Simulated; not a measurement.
# BaLiF3 (Pm-3m): V_F, q = −1

How does the lattice of BaLiF3 (Pm-3m) respond to V_F at charge −1, and which states lie at the filling edge? The model is a cell of 80 host atoms with 1 F taken out.

Method: plane-wave PAW DFT, LDA; relaxation and single points of a defect supercell at fixed charge in a uniform background.

### 1. The structure

The cell holds 79 atoms: 16 Ba, 16 Li and 47 F. Its edges and angles: a = 10.997 Å, b = 10.997 Å, c = 10.997 Å, α = 60.0°, β = 60.0°, γ = 60.0°. It derives from BaLiF3 (space group Pm-3m). Nearest the centre at fractional (0.500, 0.250, 0.750): Li53 at 1.94 Å, Li14 at 1.94 Å, F57 at 2.75 Å, F59 at 2.75 Å, Ba52 at 2.75 Å, F56 at 2.75 Å, Ba70 at 2.75 Å, F58 at 2.75 Å. The cell carries charge −1.

Structure file:

```xyz
79
Lattice="0.0000 7.7760 7.7760 7.7760 0.0000 7.7760 7.7760 7.7760 0.0000" Properties=species:S:1:pos:R:3 pbc="T T T"
Ba    0.0000    0.0000    0.0000
Ba    3.8880    3.8880    3.8880
Li    1.9440    1.9440    1.9440
Li    5.8320    5.8320    5.8320
F     3.8880    1.9440    1.9440
F     0.0000    1.9440    1.9440
F     1.9440    1.9440    0.0000
F     1.9440    1.9440    3.8880
F     1.9440    0.0000    1.9440
F     1.9440    3.8880    1.9440
Ba    3.8880    3.8880    0.0000
Ba    7.7760    7.7760    3.8880
Li    5.8320    5.8320    1.9440
Li    9.7200    9.7200    5.8320
F     7.7760    5.8320    1.9440
F     3.8880    5.8320    1.9440
F     5.8320    5.8320    0.0000
F     5.8320    5.8320    3.8880
F     5.8320    3.8880    1.9440
F     5.8320    7.7760    1.9440
Ba    3.8880    0.0000    3.8880
Ba    7.7760    3.8880    7.7760
Li    5.8320    1.9440    5.8320
Li    9.7200    5.8320    9.7200
F     7.7760    1.9440    5.8320
F     3.8880    1.9440    5.8320
F     5.8320    1.9440    3.8880
F     5.8320    1.9440    7.7760
F     5.8320    0.0000    5.8320
F     5.8320    3.8880    5.8320
Ba    7.7760    3.8880    3.8880
Ba   11.6640    7.7760    7.7760
Li    9.7200    5.8320    5.8320
Li   13.6080    9.7200    9.7200
F    11.6640    5.8320    5.8320
F     7.7760    5.8320    5.8320
F     9.7200    5.8320    3.8880
F     9.7200    5.8320    7.7760
F     9.7200    3.8880    5.8320
F     9.7200    7.7760    5.8320
Ba    0.0000    3.8880    3.8880
Ba    3.8880    7.7760    7.7760
Li    1.9440    5.8320    5.8320
Li    5.8320    9.7200    9.7200
F     3.8880    5.8320    5.8320
F     0.0000    5.8320    5.8320
F     1.9440    5.8320    3.8880
F     1.9440    5.8320    7.7760
F     1.9440    3.8880    5.8320
F     1.9440    7.7760    5.8320
Ba    3.8880    7.7760    3.8880
Ba    7.7760   11.6640    7.7760
Li    5.8320    9.7200    5.8320
Li    9.7200   13.6080    9.7200
F     3.8880    9.7200    5.8320
F     5.8320    9.7200    3.8880
F     5.8320    9.7200    7.7760
F     5.8320    7.7760    5.8320
F     5.8320   11.6640    5.8320
Ba    3.8880    3.8880    7.7760
Ba    7.7760    7.7760   11.6640
Li    5.8320    5.8320    9.7200
Li    9.7200    9.7200   13.6080
F     7.7760    5.8320    9.7200
F     3.8880    5.8320    9.7200
F     5.8320    5.8320    7.7760
F     5.8320    5.8320   11.6640
F     5.8320    3.8880    9.7200
F     5.8320    7.7760    9.7200
Ba    7.7760    7.7760    7.7760
Ba   11.6640   11.6640   11.6640
Li    9.7200    9.7200    9.7200
Li   13.6080   13.6080   13.6080
F    11.6640    9.7200    9.7200
F     7.7760    9.7200    9.7200
F     9.7200    9.7200    7.7760
F     9.7200    9.7200   11.6640
F     9.7200    7.7760    9.7200
F     9.7200   11.6640    9.7200
```

Known beforehand: the electronic dielectric constant, 2.74, and the static one, 12.77, computed on the host (DFPT, LDA).

The cell's shortest repeat is 11.0 Å.

### 2. Relaxation, LDA

The atoms start from small random displacements, which break the site symmetry. Forces are taken at one point at (¼, ¼, ¼). The cell holds 1 electron more than the neutral one, with a uniform background that keeps it neutral on the whole.

qm1.relax/input.yaml reads:

```yaml
crystal:
  lattice:
    - [0.0, 3.88799161, 3.88799161]
    - [3.88799161, 0.0, 3.88799161]
    - [3.88799161, 3.88799161, 0.0]
  atoms:
    - { symbol: Ba, position: [0.0, 0.0, 0.0] }
    - { symbol: Ba, position: [0.5, 0.5, 0.5] }
    - { symbol: Li, position: [0.25, 0.25, 0.25] }
    - { symbol: Li, position: [0.75, 0.75, 0.75] }
    - { symbol: F, position: [0.0, 0.5, 0.5] }
    - { symbol: F, position: [0.5, 0.0, 0.0] }
    - { symbol: F, position: [0.0, 0.0, 0.5] }
    - { symbol: F, position: [0.5, 0.5, 0.0] }
    - { symbol: F, position: [0.0, 0.5, 0.0] }
    - { symbol: F, position: [0.5, 0.0, 0.5] }
  supercell: [2, 2, 2]
  defects: [{ vacancy: 54 }]
total_charge: -1
basis:
  ecutwfc: 420
  xc_grid: 2
hamiltonian:
  xc: lda
kpoints:
  mp_grid: { grid: [1, 1, 1], shift: [0.25, 0.25, 0.25] }
scf:
  occupations: { method: fixed }
  max_iter: 80
output:
  forces: true
  charged_corrections: { epsilon: 2.74, static_epsilon: 12.77 }
relax:
  f_tol: 0.01
  max_steps: 80
  random_displacement: { seed: 1656 }
checkpoint:
  write: "../qm1.relax.run"
  compress: false
  write_wavefunctions: true
  write_every: 100000
```

Command:

```bash
$ dft run input.yaml --threads 4 --pin off --max-ram 6594MiB --backend cpu --events-out ev --progress --plain --runs-dir out
```

Numbers of over 12 decimals in the logs are rounded to 6 here.

Output:

```text
[... repeated set-up lines and file paths are left out, and long positions are rounded to six places ...]
Engine: dft, aarch64-unknown-linux-gnu
Pseudopotentials: kind: paw
Pseudopotential: Ba, paw, valence charge 10, recommended cutoff 420 eV (normal), Ba.paw
Pseudopotential: Li, paw, valence charge 3, recommended cutoff 420 eV (normal), Li.paw
Pseudopotential: F, paw, valence charge 7, recommended cutoff 420 eV (normal), F.paw
Functional definition: SPW92
  exchange = slater_x
  correlation = pw_c
Crystal: 79 atoms, lattice volume = 940.364 Å³
Basis set: ecut = 420 eV, 18421 PW (Γ), exchange–correlation on 150×150×150 points (8 copies of the dense FFT grid, shifted against one another)
Bands: 348, of which v1, the nominal top of the filled ones, is band 269 counted from 1 (268 counted from 0)
Symmetry: 1 space group operations
k-points: 1
Non-local potential: Ba, projectors of the file, l = 0: 3, l = 1: 2, l = 2: 2, l = 3: 2
Non-local potential: Li, projectors of the file, l = 0: 3, l = 1: 2, l = 2: 1
Non-local potential: F, projectors of the file, l = 0: 2, l = 1: 2, l = 2: 1
PAW form: soft (Blöchl's): semilocal exchange-correlation on the pseudo side does not see the compensation charge
PAW frozen core: Ba, regenerated for the run's functional, and the local potential with it (the file was generated under x = pbe(κ = 0.804, μ = 0.219515), c = pbe(β = 0.066725))
PAW frozen core: F, regenerated for the run's functional, and the local potential with it (the file was generated under x = pbe(κ = 0.804, μ = 0.219515), c = pbe(β = 0.066725))
PAW one-centre angular grid: Ba, 194 points (default); XC on 64 Gauss nodes
PAW one-centre angular grid: Li, 110 points (default); XC on 64 Gauss nodes
PAW one-centre angular grid: F, 110 points (default); XC on 64 Gauss nodes
Initial density: superposition of atomic densities (neutral atoms scaled as one to the charged cell's electrons: chi_scale 0, normalization atom), corrected by the library's trained network
Initial wavefunctions: pseudopotential atomic-orbital guess
Functional: x = slater, c = lda
SCF iter   1: F=—  HF=-133146.784470 eV  |F-HF|=—  |Δ(HF+E_count)|=         —  Δρ=2.88e-2  dr2=9.96e0  ethr=1.77e-3  ⟨swp⟩=6.0  Hψ=1017  notcnv=0  defer=77
preconditioner: auto → Resta (q_TF=auto, 2.486 Å⁻¹)  ε∞=3.6  [insulator: Δε(μ)=1.673 eV  Ē_g=16.363 eV  n_scr=258 (ndim 8)  ℏωp=26.4 eV  f_vac=0.000  ε∞_Penn≈3.6]
SCF iter   2: F=—  HF=-133144.253364 eV  |F-HF|=—  |Δ(HF+E_count)|=    2.53e0  Δρ=8.97e-3  dr2=1.58e0  ethr=1.77e-3  ⟨swp⟩=4.0  Hψ=508  notcnv=0  defer=77
SCF iter   3: F=—  HF=-133143.896198 eV  |F-HF|=—  |Δ(HF+E_count)|=   3.57e-1  Δρ=3.15e-3  dr2=1.25e-1  ethr=2.93e-4  ⟨swp⟩=4.0  Hψ=365  notcnv=0  defer=77
SCF iter   4: F=—  HF=-133143.865004 eV  |F-HF|=—  |Δ(HF+E_count)|=   3.12e-2  Δρ=1.33e-3  dr2=3.72e-2  ethr=2.32e-5  ⟨swp⟩=4.0  Hψ=537  notcnv=0  defer=77
SCF iter   5: F=—  HF=-133143.868313 eV  |F-HF|=—  |Δ(HF+E_count)|=   3.31e-3  Δρ=1.17e-3  dr2=6.84e-2  ethr=6.92e-6  ⟨swp⟩=4.0  Hψ=516  notcnv=0  defer=77
SCF iter   6: F=—  HF=-133143.861513 eV  |F-HF|=—  |Δ(HF+E_count)|=   6.80e-3  Δρ=6.49e-4  dr2=2.29e-2  ethr=6.92e-6  ⟨swp⟩=3.0  Hψ=278  notcnv=0  defer=77
SCF iter   7: F=—  HF=-133143.858429 eV  |F-HF|=—  |Δ(HF+E_count)|=   3.08e-3  Δρ=2.11e-4  dr2=7.50e-4  ethr=4.26e-6  ⟨swp⟩=3.0  Hψ=278  notcnv=0  defer=77
SCF iter   8: F=—  HF=-133143.859482 eV  |F-HF|=—  |Δ(HF+E_count)|=   1.05e-3  Δρ=2.62e-5  dr2=2.10e-5  ethr=1.39e-7  ⟨swp⟩=3.0  Hψ=618  notcnv=0  defer=77
SCF iter   9: F=-133143.859477 eV  HF=-133143.859478 eV  |F-HF|=7.09e-7  |Δ(HF+E_count)|=   3.73e-6  Δρ=8.04e-6  dr2=9.81e-7  ethr=4.65e-10  ⟨swp⟩=5.0  Hψ=1434  notcnv=0
SCF 1 converged in 9 iterations: F = -133143.859477 eV  dr2 = 9.81e-7
  greatest PAW one-centre occupation: 1.000 electrons in one spin orbital (limit 2), on the Li atom at site 2 (counted from 0), in its partial waves of l = 0
relax step   1: F+E_penalty+E_count = -133143.85947726 eV  Δ(F+E_penalty+E_count) = +0.000e0 eV  max|allowed force component| = 5.915e-1 eV/Å  Δτ_max = 0.0000 Å  (9 SCF iters, dr2 threshold 2.50e-6 eV, accepted)
[... the SCF cycles and remarks between the steps are left out from here to the last step ...]
relax step   2: F+E_penalty+E_count = -133143.99916330 eV  Δ(F+E_penalty+E_count) = -1.397e-1 eV  max|allowed force component| = 1.139e0 eV/Å  Δτ_max = 0.1965 Å  (8 SCF iters, dr2 threshold 2.19e-5 eV, accepted)
relax step   3: F+E_penalty+E_count = -133144.95372653 eV  Δ(F+E_penalty+E_count) = -9.546e-1 eV  max|allowed force component| = 9.568e-2 eV/Å  Δτ_max = 0.1410 Å  (7 SCF iters, dr2 threshold 8.10e-5 eV, accepted)
relax step   4: F+E_penalty+E_count = -133144.96436200 eV  Δ(F+E_penalty+E_count) = -1.064e-2 eV  max|allowed force component| = 3.412e-2 eV/Å  Δτ_max = 0.0292 Å  (7 SCF iters, dr2 threshold 5.72e-7 eV, accepted)
relax step   5: F+E_penalty+E_count = -133144.96596811 eV  Δ(F+E_penalty+E_count) = -1.606e-3 eV  max|allowed force component| = 1.063e-2 eV/Å  Δτ_max = 0.0111 Å  (6 SCF iters, accepted)
SCF iter   1: F=—  HF=-133144.964949 eV  |F-HF|=—  |Δ(HF+E_count)|=         —  Δρ=1.67e-4  dr2=1.79e-4  ethr=5.43e-7  ⟨swp⟩=5.0  Hψ=703  notcnv=0  defer=77
SCF iter   2: F=—  HF=-133144.964918 eV  |F-HF|=—  |Δ(HF+E_count)|=   3.13e-5  Δρ=8.25e-5  dr2=3.89e-5  ethr=3.33e-8  ⟨swp⟩=3.0  Hψ=614  notcnv=0  defer=72
SCF iter   3: F=—  HF=-133144.966089 eV  |F-HF|=—  |Δ(HF+E_count)|=   1.17e-3  Δρ=2.44e-5  dr2=4.04e-6  ethr=7.23e-9  ⟨swp⟩=2.0  Hψ=537  notcnv=0  defer=72
SCF iter   4: F=—  HF=-133144.966088 eV  |F-HF|=—  |Δ(HF+E_count)|=   9.23e-7  Δρ=7.34e-6  dr2=3.61e-7  ethr=7.52e-10  ⟨swp⟩=2.0  Hψ=511  notcnv=0  defer=72
SCF iter   5: F=-133144.966088 eV  HF=-133144.966088 eV  |F-HF|=2.41e-8  |Δ(HF+E_count)|=   7.34e-8  Δρ=1.89e-6  dr2=4.37e-8  ethr=1.86e-11  ⟨swp⟩=5.0  Hψ=1167  notcnv=0
SCF 6 converged in 5 iterations: F = -133144.966088 eV  dr2 = 4.37e-8
relax step   6: F+E_penalty+E_count = -133144.96608805 eV  Δ(F+E_penalty+E_count) = -1.199e-4 eV  max|allowed force component| = 2.662e-3 eV/Å  Δτ_max = 0.0030 Å  (5 SCF iters, accepted)
NSCF: frozen V_eff on 1 k-points
the band table was solved once a step of the walk had ended and its energy, with any forces and stress, was formed, with the checks that follow a solve (1537 applications of the Hamiltonian). They found nothing against the state; [...]
SCF converged after 5 iterations
Free energy (F): -133144.966088 eV
Harris-Foulkes:  -133144.966088 eV  (|F-HF|=2.41e-8)
Internal energy: -133144.966088 eV  (E = F + TS)
E sigma→0 (E₀):  -133144.966088 eV
Fermi energy:    11.629786 eV
--- Per-component energies (eV) ---
  E_band       = -2076.593242
  E_kinetic    = 12815.400109
  E_local      = -29316.418836  (includes V_loc(G=0)·N_el)
  E_nonlocal   = 4001.060992
  E_hartree    = 10813.005989
  E_xc         = -6584.554759
  E_vxc        = -7242.850611  (∫ρ·V_xc dr)
  E_paw        = -90039.232488  (= ΣΔE_a)
  E_vpaw       = -3959.895012  (= ΣTr[D̂ρ^β])
  E_aug_tail   = 0.094984  (compensation charges beyond the density's cutoff)
  E_ewald      = -34844.165159
  E_core_change = 9.843080  (= ΣΔE_core)
  E_smearing   = -0.000000  (= −TS)
  E_closure    = 0.000000  (closes the sum)
  E_deformation_potential = -19.234537  (in the stress; not in F)
  Σ components = -133144.966088   (vs F -133144.966088, Δ=0.00e0)
--- Forces (eV/Å), atoms counted from 1 ---
  atom   1  Ba    -0.00034572    -0.00089244     0.00169729
  atom   2  Ba     0.00025396     0.00033051     0.00004057
  [... 9 atoms left out ...]
  atom  12  Ba    -0.00056193    -0.00127430    -0.00177297
  [... 1 atom left out ...]
  atom  14  Li     0.00003981    -0.00003343     0.00010264
  [... 37 atoms left out ...]
  atom  52  Ba     0.00038486     0.00224036     0.00218866
  atom  53  Li     0.00017072    -0.00015259     0.00000932
  [... 2 atoms left out ...]
  atom  56  F     -0.00045989     0.00169326     0.00083942
  atom  57  F     -0.00022588    -0.00158109    -0.00084229
  atom  58  F     -0.00054148     0.00065814     0.00119399
  atom  59  F     -0.00038162    -0.00077368    -0.00197286
  [... 10 atoms left out ...]
  atom  70  Ba     0.00007393     0.00176790    -0.00184247
  [... 5 atoms left out ...]
  atom  76  F      0.00010944    -0.00080777    -0.00087924
  [... 3 atoms left out ...]
  max |Σ_I F_I| component: 2.30e-5 eV/Å
--- Charged-cell corrections in eV (Makov–Payne, q = -1.000 e, ε = 12.770) ---
  F (periodic)     = -133144.966088  (uncorrected; the corrections below are reported, never added to it)
  E_corr1          = +0.166216  (monopole, q²α_M/2εL)
  F Makov-Payne    = -133144.799872  (F + E_corr1; no measured alignment; for a localised charge, not one spread in a band: unchecked)
  no potential alignment in this run, which stands beside a crystal: run the host's input off dft write-host-input, and read the two finished runs by dft place-levels (neither reads a slab, a wire or a sheet, whose cell leaves a vacuum)
--- Band table (eV) ---
  k-point 0: bands = ["-34.2408", "-34.2405", "-34.2397", "-34.2396", [... 340 left out ...] "16.8009", "16.9066", "16.9125", "16.9296"]
--- Relaxed structure (6 steps of the walk, 6 accepted, 0 SCFs on fresh bases) ---
  F+E_penalty+E_count = -133144.96608805 eV   max|allowed force component| = 2.662e-3 eV/Å
  atoms:
    - { symbol: Ba, position: [0.000392, 0.001123, -0.001434] }
    - { symbol: Ba, position: [0.251022, 0.248748, 0.249644] }
    [... 9 atoms left out ...]
    - { symbol: Ba, position: [0.254537, 0.249444, 0.750386] }
    [... 1 atom left out ...]
    - { symbol: Li, position: [0.376323, 0.373490, 0.874452] }
    [... 37 atoms left out ...]
    - { symbol: Ba, position: [0.746247, 0.249292, 0.750254] }
    - { symbol: Li, position: [0.624479, 0.125234, 0.626201] }
    [... 2 atoms left out ...]
    - { symbol: F, position: [0.502691, -0.003717, 0.747709] }
    - { symbol: F, position: [0.753715, 0.246815, 0.497118] }
    - { symbol: F, position: [0.502698, 0.246761, 0.497239] }
    - { symbol: F, position: [0.753714, -0.003832, 0.747768] }
    [... 10 atoms left out ...]
    - { symbol: Ba, position: [0.500401, 0.495417, 0.504271] }
    [... 5 atoms left out ...]
    - { symbol: F, position: [0.498106, 0.502456, 0.752932] }
    [... 3 atoms left out ...]
```

Elapsed: 1.9 min, on 4 threads of Arm Neoverse V1, shared host; peak memory 2 GiB.

Step by step:

```tsv
step	energy less that of the first step (eV)	largest force component (eV/Å)
1	0.0000	0.5915
2	-0.1397	1.1386
3	-1.0942	0.0957
4	-1.1049	0.0341
5	-1.1065	0.0106
6	-1.1066	0.0027
```

The atoms that moved most (Å, from the sites as typed, ahead of the random displacement, the mean shift of all atoms taken out):

```tsv
atom	dx	dy	dz	length
Ba52	-0.001	-0.033	-0.033	0.046
Ba12	0.001	0.033	0.033	0.046
F57	-0.045	0.001	0.006	0.045
F59	-0.045	0.006	0.001	0.045
F8	0.045	-0.001	-0.006	0.045
F40	0.045	-0.006	-0.001	0.045
F49	0.045	0.006	0.002	0.045
F76	0.044	0.002	0.006	0.045
```

The largest force component ends at 0.0027 eV/Å, within the tolerance of 0.01 eV/Å. The energy fell by 1.11 eV, counted from the randomly displaced start.

Neighbours of the ideal centre at the end:

```tsv
atom	distance (Å)
Li14	1.928
Li53	1.933
Ba12	2.700
Ba70	2.701
Ba52	2.705
Ba41	2.711
F40	2.779
F76	2.782
F58	2.783
F8	2.785
F57	2.786
F49	2.787
F56	2.788
F59	2.791
```

(Continued in part 2 of 2.)

[Logs are printed without paths, hosts, clocks, repeated set-up lines and the standing remarks that a program may print on its own settings, such as how far it seeks lower states.]

[Hosts, paths, dates, database ids (printed as entryN), source tags and the programs' standing remarks are cut or masked in the printed files.]

[A defect's name tells the site on which it was built; relaxed atoms can leave that site.]

[For some hosts the program warned that the k-mesh of the response run may be too coarse for force constants and the static dielectric constant; such warnings are not shown here.]
